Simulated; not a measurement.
# From PBE to G0W0: Mg2Si (Fm-3m), part 2 of 2

How far does one-shot GW move the PBE gap of Mg2Si (Fm-3m)?

PBE, then G0W0 on it, plane waves, PAW. Known limits of the many-body steps: finite bands, screening cutoff and k mesh; no spin-orbit coupling in G0W0; large ε∞ on the G0W0 mesh.

So far. Step 2 (The PBE band structure): Over mesh and path the gap is 0.204 eV, from k = Γ to k = (0.500, 0.000, 0.500). The least direct gap found is 1.878 eV, at k = Γ.

In doubt: masses and optical values from hybrid runs of this build are listed as unsure (in some of the runs), which bears on the screening that GW takes from such a start.

## Step 3: One-shot GW

G0W0 replaces the xc potential by a self-energy built once from the orbitals of the start. Levels are corrected in the window of bands that the input names, at points of the mesh.

This step: G0W0 on PBE, plane waves, PAW; PAW set soft_1.

Input file input.yaml:

```yaml
crystal:
  lattice:
    - [0.0, 3.175, 3.175]
    - [3.175, 0.0, 3.175]
    - [3.175, 3.175, 0.0]
  atoms:
    - { symbol: Mg, position: [0.25, 0.25, 0.25] }
    - { symbol: Mg, position: [0.75, 0.75, 0.75] }
    - { symbol: Si, position: [0.0, 0.0, 0.0] }
kpoints:
  mp_grid: { grid: [4, 4, 4] }
hamiltonian:
  xc: pbe
  pseudopotentials: { kind: paw, paw: { folder: soft_1 } }
scf:
  occupations: { method: fixed }
gw:
  n_empty_bands: 411
  ecut_chi: 200.0
  qp_bands: [v2, c2]
  qp_kpoints: band_edges
  screening: { model: contour_deformation }
```

Run with:

```
> dft run input.yaml --threads 3 --pin off --max-ram 92160MiB --backend cuda --events-out ev --progress --plain --runs-dir out --devices 1 --max-vram 13GiB
```

Numbers of over 12 decimals in the logs are rounded to 6 here.

Output:

```text
GPUs: using 1 of 1 available (devices: 1).
[...]
GPU FFT provider: cuFFT
GPU libraries: cuBLAS 13.8.2, cuFFT 12.4.0, cuSOLVER 12.3.4
Crystal: 3 atoms, lattice volume = 64.012 Å³
Basis set: ecut = 420 eV, 1243 PW (Γ)
Bands: 16, of which v1, the nominal top of the filled ones, is band 12 counted from 1 (11 counted from 0)
Symmetry: 48 space group operations
[...]
k-points: 8 of 64
[...]
GPU buffer pool allocated for 32768 grid points (all kernels)
[...]
SCF iter   1: F=—  HF=-4484.056944 eV  |F-HF|=—  |Δ(HF+E_count)|=         —  Δρ=3.04e-2  dr2=1.28e0  ethr=3.10e-3  ⟨swp⟩=4.8  Hψ=598  notcnv=0  defer=9
[...]
SCF iter   6: F=-4483.732610 eV  HF=-4483.732610 eV  |F-HF|=3.00e-8  |Δ(HF+E_count)|=   1.61e-6  Δρ=5.39e-6  dr2=4.19e-8  ethr=4.17e-10  ⟨swp⟩=5.9  Hψ=553  notcnv=0
SCF 1 converged in 6 iterations: F = -4483.732610 eV  dr2 = 4.19e-8
[...]
NSCF: frozen V_eff on 8 k-points
the band table was solved once the SCF had ended and its energy, with any forces and stress, was formed, with the checks that follow a solve (707 applications of the Hamiltonian). They found nothing against the state; the energy, forces and stress were not computed again (output.eigenvalues in the input reference)
[...]
G₀W₀ screening: q 1/8
[... further progress lines ...]
[...]
SCF converged after 6 iterations
Free energy (F): -4483.732610 eV
[...]
Internal energy: -4483.732610 eV  (E = F + TS)
E sigma→0 (E₀):  -4483.732610 eV
Fermi energy:    5.902949 eV
[...]
--- Band table (eV; the first three rows and the last of 8) ---
  k-point 0: bands = [... 8 lower, -3.2172, 5.9029, 5.9029, 5.9029, 7.7768, 8.4412, 8.4412, 8.4412]
  k-point 1: bands = [... 8 lower, -2.6729, 3.1041, 5.4687, 5.4687, 7.5435, 8.8918, 8.8918, 10.7283]
  k-point 2: bands = [... 8 lower, -1.7749, 1.1233, 5.1979, 5.1979, 7.1446, 8.4238, 8.4238, 10.8767]
  k-point 7: bands = [... 8 lower, -1.1608, 2.2850, 2.2850, 3.2297, 8.5549, 9.4445, 9.4445, 9.7782]
--- G₀W₀: contour deformation, 9 samples at zero and on the imaginary axis and 1 off it, 64 q-points, 411 empty bands' worth ---
  eigenvalues of the whole cell's RPA ε∞ on this k-mesh (on a slab, of 1 + 4πα/V) = 28.2218, 28.2218, 28.2218; static W/v taken at q = 0 is 0.035434
  bands read: the sum over 423 bands ends inside a degenerate multiplet in 2 slots, whose members it reads at an even weight; the widest, k=1: bands 423 to 424 (counted from 1) at 1/2 each
  gw.qp_kpoints: band_edges: 6 of 8 stored k-points solved, in 1 pass; an edge of the gap read off the rows below is read off those points alone
    valence top: of the k-points left out ik 5 came nearest to being solved in a further pass, in band 12 (counted from 1, as in the quasiparticle table): it holds the edge there only if its correction is more favourable than any solved in that band by at least 0.805 eV; those differ by 0.022 eV
    conduction bottom: of the k-points left out ik 5 came nearest to being solved in a further pass, in band 13 (counted from 1, as in the quasiparticle table): it holds the edge there only if its correction is more favourable than any solved in that band by at least 1.603 eV; those differ by 0.153 eV
    ik  band        ε_KS         Σx   Σc(E_QP)       V_xc       Z   E_QP_lin       E_QP  E_QP is
     0    11      5.9029   -12.5918     0.7342   -11.3255  0.7409     5.3682     5.3710  root
     0    12      5.9029   -12.5918     0.7342   -11.3255  0.7409     5.3682     5.3710  root
     0    13      7.7768    -6.9792    -4.2166   -11.1579  0.7496     7.7388     7.7389  root
     0    14      8.4412    -5.8124    -4.0388    -9.8250  0.7435     8.4150     8.4150  root
     1    11      5.4687   -12.6045     0.8852   -11.1918  0.7385     4.9378     4.9413  root
     1    12      5.4687   -12.6045     0.8852   -11.1918  0.7385     4.9378     4.9413  root
     1    13      7.5435    -6.5995    -4.0152   -10.6018  0.7500     7.5306     7.5306  root
     1    14      8.8918    -5.3999    -4.2269    -9.5774  0.7419     8.8425     8.8425  root
     2    11      5.1979   -12.7990     1.0557   -11.2044  0.7353     4.6548     4.6589  root
     2    12      5.1979   -12.7990     1.0557   -11.2044  0.7353     4.6548     4.6589  root
     2    13      7.1446    -6.8594    -3.9184   -10.7725  0.7528     7.1393     7.1393  root
     2    14      8.4238    -4.9798    -4.1035    -9.0215  0.7481     8.3620     8.3619  root
     3    11      4.6408   -12.5696     1.2539   -10.7811  0.7295     4.1018     4.1062  root
     3    12      4.6408   -12.5696     1.2539   -10.7811  0.7295     4.1018     4.1062  root
     3    13      7.0895    -6.1403    -3.7792    -9.9002  0.7537     7.0701     7.0701  root
     3    14      7.6589    -4.6115    -3.9556    -8.4343  0.7524     7.5264     7.5261  root
     4    11      3.3027   -12.6341     1.7148   -10.4223  0.7131     2.8016     2.8057  root
     4    12      4.4313   -12.7064     1.3754   -10.7903  0.7269     3.8858     3.8906  root
     4    13      6.8695    -5.3253    -3.7354    -8.9728  0.7584     6.7817     6.7816  root
     4    14      9.0369    -5.5783    -4.3328    -9.8159  0.7401     8.9419     8.9417  root
     6    11      3.9486   -12.8670     1.6509   -10.6662  0.7205     3.3928     3.3987  root
     6    12      3.9486   -12.8670     1.6509   -10.6662  0.7205     3.3928     3.3987  root
     6    13      6.0763    -4.7740    -3.4835    -8.0995  0.7638     5.9185     5.9183  root
     6    14      6.2799    -6.2914    -3.5694    -9.8326  0.7575     6.2518     6.2518  root
```

Run time: 15 s. Hardware: 1 × NVIDIA H100 80GB HBM3 (shared by 6 runs) with 3 threads of AMD EPYC 7R13 (Zen 3), shared host; peak memory 1.3 GiB.

Numbers from this step:

* bands summed: 423
* RPA ε∞ on this mesh (eigenvalues): 28.22, 28.22, 28.22
* plane waves in the screening matrix: 411
* q-points in the mesh: 64
* G0W0 gap over the corrected points: 0.5474 eV
* k of the valence top: 0, 0, 0
* k of the conduction bottom: 0, -0.5, -0.5
* starting gap on the mesh: 0.1733 eV
* Z at the valence top: 0.7409
* Z at the conduction bottom: 0.7638
* least direct G0W0 gap over the corrected points: 2.368 eV

Over 6 of 8 irreducible mesh points the G0W0 gap is 0.547 eV, from k = Γ to k = (0.000, -0.500, -0.500). The PBE gap of this run on the mesh is 0.173 eV. The two states that bound the G0W0 gap lie that far apart at the start, so the correction of the gap is 0.547 − 0.173 = +0.374 eV. The start of this run differs from the step before in mesh (6×6×6 and 4×4×4) and occupations.

Labels follow the order of the start: v1 is the top filled band, c1 the lowest empty one; levels that stay degenerate share a row, the window can cut a multiplet, doubted levels are not marked in this list, bands outside the window were not corrected, and the list may be a part of the corrected levels. Levels before and after the correction, in eV, zero at the valence-band top of each column:

```csv
,conduction bottom,valence top
Kohn-Sham,0.17,0.00
G0W0,0.55,0.00
```

|  | level | occupation | energy (eV) |
| --- | --- | --- | --- |
| Kohn-Sham | Γ v2-v1 | 2 | 0.000 |
| Kohn-Sham | Γ c1 | 0 | 1.874 |
| Kohn-Sham | Γ c2 | 0 | 2.538 |
| Kohn-Sham | (0 -0.5 -0.5) v2-v1 | 2 | -1.954 |
| Kohn-Sham | (0 -0.5 -0.5) c1 | 0 | 0.173 |
| Kohn-Sham | (0 -0.5 -0.5) c2 | 0 | 0.377 |
| G0W0 | Γ v2-v1 | 2 | 0.000 |
| G0W0 | Γ c1 | 0 | 2.368 |
| G0W0 | Γ c2 | 0 | 3.044 |
| G0W0 | (0 -0.5 -0.5) v2-v1 | 2 | -1.972 |
| G0W0 | (0 -0.5 -0.5) c1 | 0 | 0.547 |
| G0W0 | (0 -0.5 -0.5) c2 | 0 | 0.881 |

The parts of the quasiparticle energy for the two states that bound the G0W0 gap, in eV on the run's own scale (QP = start + Σx + Σc − Vxc, with Σc at the quasiparticle energy):

| edge | k | band | start | Σx | Σc | Vxc | Z | QP |
| --- | --- | --- | --- | --- | --- | --- | --- | --- |
| valence top | Γ | 11 | 5.903 | −12.592 | 0.734 | −11.325 | 0.741 | 5.371 |
| conduction bottom | (0.000, -0.500, -0.500) | 13 | 6.076 | −4.774 | −3.483 | −8.100 | 0.764 | 5.918 |

## Step 4: Side by side

Each gap is the least one over the points named; times are wall times on shared hosts, not benchmarks. A G0W0 time includes the run's own self-consistent start. Rows marked * are further runs, not shown as steps, whose inputs differ from the G0W0 step on the same start in the columns given; solver thresholds can differ too. Symmetry makes (0.500, 0.000, 0.500) and (0.000, -0.500, -0.500) one point.

| level | mesh | files, cutoff | bands summed, screening | points | gap (eV) | valence top | conduction bottom | least direct gap (eV) | time |
| --- | --- | --- | --- | --- | --- | --- | --- | --- | --- |
| PBE | 6×6×6 | soft_1 PAW, 420 eV | - | mesh and path | 0.204 | Γ | (0.500, 0.000, 0.500) | 1.878 | 2.7 s |
| G0W0@PBE* | 4×4×4 | soft_1 PAW, 420 eV | 79, 60 eV | 6 of 8 irreducible mesh points | 0.373 | Γ | (0.000, -0.500, -0.500) | 2.319 | 9.7 s |
| G0W0@PBE* | 4×4×4 | soft_1 PAW, 420 eV | 203, 120 eV | 6 of 8 irreducible mesh points | 0.504 | Γ | (0.000, -0.500, -0.500) | 2.359 | 16 s |
| G0W0@PBE | 4×4×4 | soft_1 PAW, 420 eV | 423, 200 eV | 6 of 8 irreducible mesh points | 0.547 | Γ | (0.000, -0.500, -0.500) | 2.368 | 15 s |
| G0W0@PBE* | 4×4×4 | soft_1 PAW, 420 eV | 203, 120 eV, plasmon pole | 6 of 8 irreducible mesh points | 0.478 | Γ | (0.000, -0.500, -0.500) | 2.352 | 13 s |

## Step 5: Results

```
PBE gap over mesh and path                        : 0.204 eV, from k = Γ to k = (0.500, 0.000, 0.500)
G0W0@PBE gap over 6 of 8 irreducible mesh points  : 0.547 eV, from k = Γ to k = (0.000, -0.500, -0.500)
estimated limit in bands and cutoff, on this mesh : 0.587 eV
GW settings                                       : 4×4×4 mesh, 411 empty bands, screening to 200 eV, PAW set soft_1 files
known limits                                      : finite bands, screening cutoff and k mesh; no spin-orbit coupling in G0W0; large ε∞ on the G0W0 mesh
```

Over 6 of 8 irreducible mesh points the G0W0 gap is 0.547 eV, from k = Γ to k = (0.000, -0.500, -0.500). The PBE gap of this run on the mesh is 0.173 eV. The two states that bound the G0W0 gap lie that far apart at the start, so the correction of the gap is 0.547 − 0.173 = +0.374 eV. The valence state moves by 5.371 − 5.903 = −0.532 eV and the conduction state by 5.918 − 6.076 = −0.158 eV, on the run's own scale; with 79 bands the edge states move by −0.218 and −0.019 eV, so the split between the edges depends on the bands and cutoff. Both edges that PBE shows over mesh and path lie at k points where levels were corrected. Levels at other points were not corrected, so a lower G0W0 gap elsewhere in the zone is not ruled out. From 79 bands and 60 eV to 423 bands and 200 eV the gap moves by 0.547 − 0.373 = +0.174 eV (rung by rung 0.373, 0.504, 0.547 eV); bands and screening cutoff rise together, so their parts are not told apart. A line in one over the bands through the two highest rungs gives 0.547 + (0.547 − 0.504) × 203 / (423 − 203) = 0.587 eV, and through the pair below 0.504 + (0.504 − 0.373) × 79 / (203 − 79) = 0.587 eV. The two agree within 0.03 eV and the same two states bound the gap in each rung, so 0.587 eV is taken as an estimate of the limit on this mesh. With the plasmon pole model in place of the contour deformation model and all else as in the G0W0@PBE row with 203 bands, the gap differs by 0.478 − 0.504 = −0.026 eV. G0W0 on other starts in this series, not shown as steps and not all at these settings: 0.682 eV on HSE06 (4×4×4, soft_1 PAW, 203 bands, 120 eV) and 0.473 eV on LDA (4×4×4, soft_1 PAW, 203 bands, 120 eV). The G0W0 runs are scalar-relativistic. The largest eigenvalue of the RPA ε∞ is large: 28 in G0W0@PBE (4×4×4, 423 bands), 28 in G0W0@PBE (4×4×4, 79 bands), 28 in G0W0@PBE (4×4×4, 203 bands) and 28 in G0W0@PBE (4×4×4, 203 bands). A perturbation-theory run of this series on PBE, not shown as a step (6×6×6 (response on 512 points) mesh, soft_1 PAW), gives 15.3, so a mesh with so large a value overstates the long-range screening, which bears on the G0W0 gap by an amount not known here. No pair of G0W0 runs that differ in the mesh alone is shown (4×4×4 is a supercell whose nearest images lie 18 Å apart), so the error from the mesh is not known here. G0W0@PBE runs of this series with other atomic data on the same mesh, not shown as steps, give 0.525 eV (hard PAW, 620 eV, 203 bands, screening to 120 eV; the table's row with the same empty bands and screening cutoff has 0.504 eV); where bands and cutoffs differ too, the part of the files is not isolated.

[Paths, hosts, dates, memory and timing lines, banners, echoed tables and standing remarks are left out of the program output.]

[Logs are printed without paths, hosts, clocks, repeated set-up lines and the standing remarks that a program may print on its own settings, such as how far it seeks lower states.]

[Runs of the session that timed out or met a known fault of the program may be left out.]

[Cells called generated may have been cut or substituted from an entry of the Crystallography Open Database or the Materials Project.]

[Hosts, paths, dates, database ids (printed as entryN), source tags and the programs' standing remarks are cut or masked in the printed files.]

[Where an RPA ε∞ is given, it is that of the G0W0 mesh and is not shown converged in it. Names of k-points follow the symmetry that the program found, which can be lower than the space group named. Band edges on a path are those of the sampled points; other points can move an edge, and change direct to indirect where valleys lie close.]

[Hybrid gaps are those of their k-mesh and are not shown converged in it.]
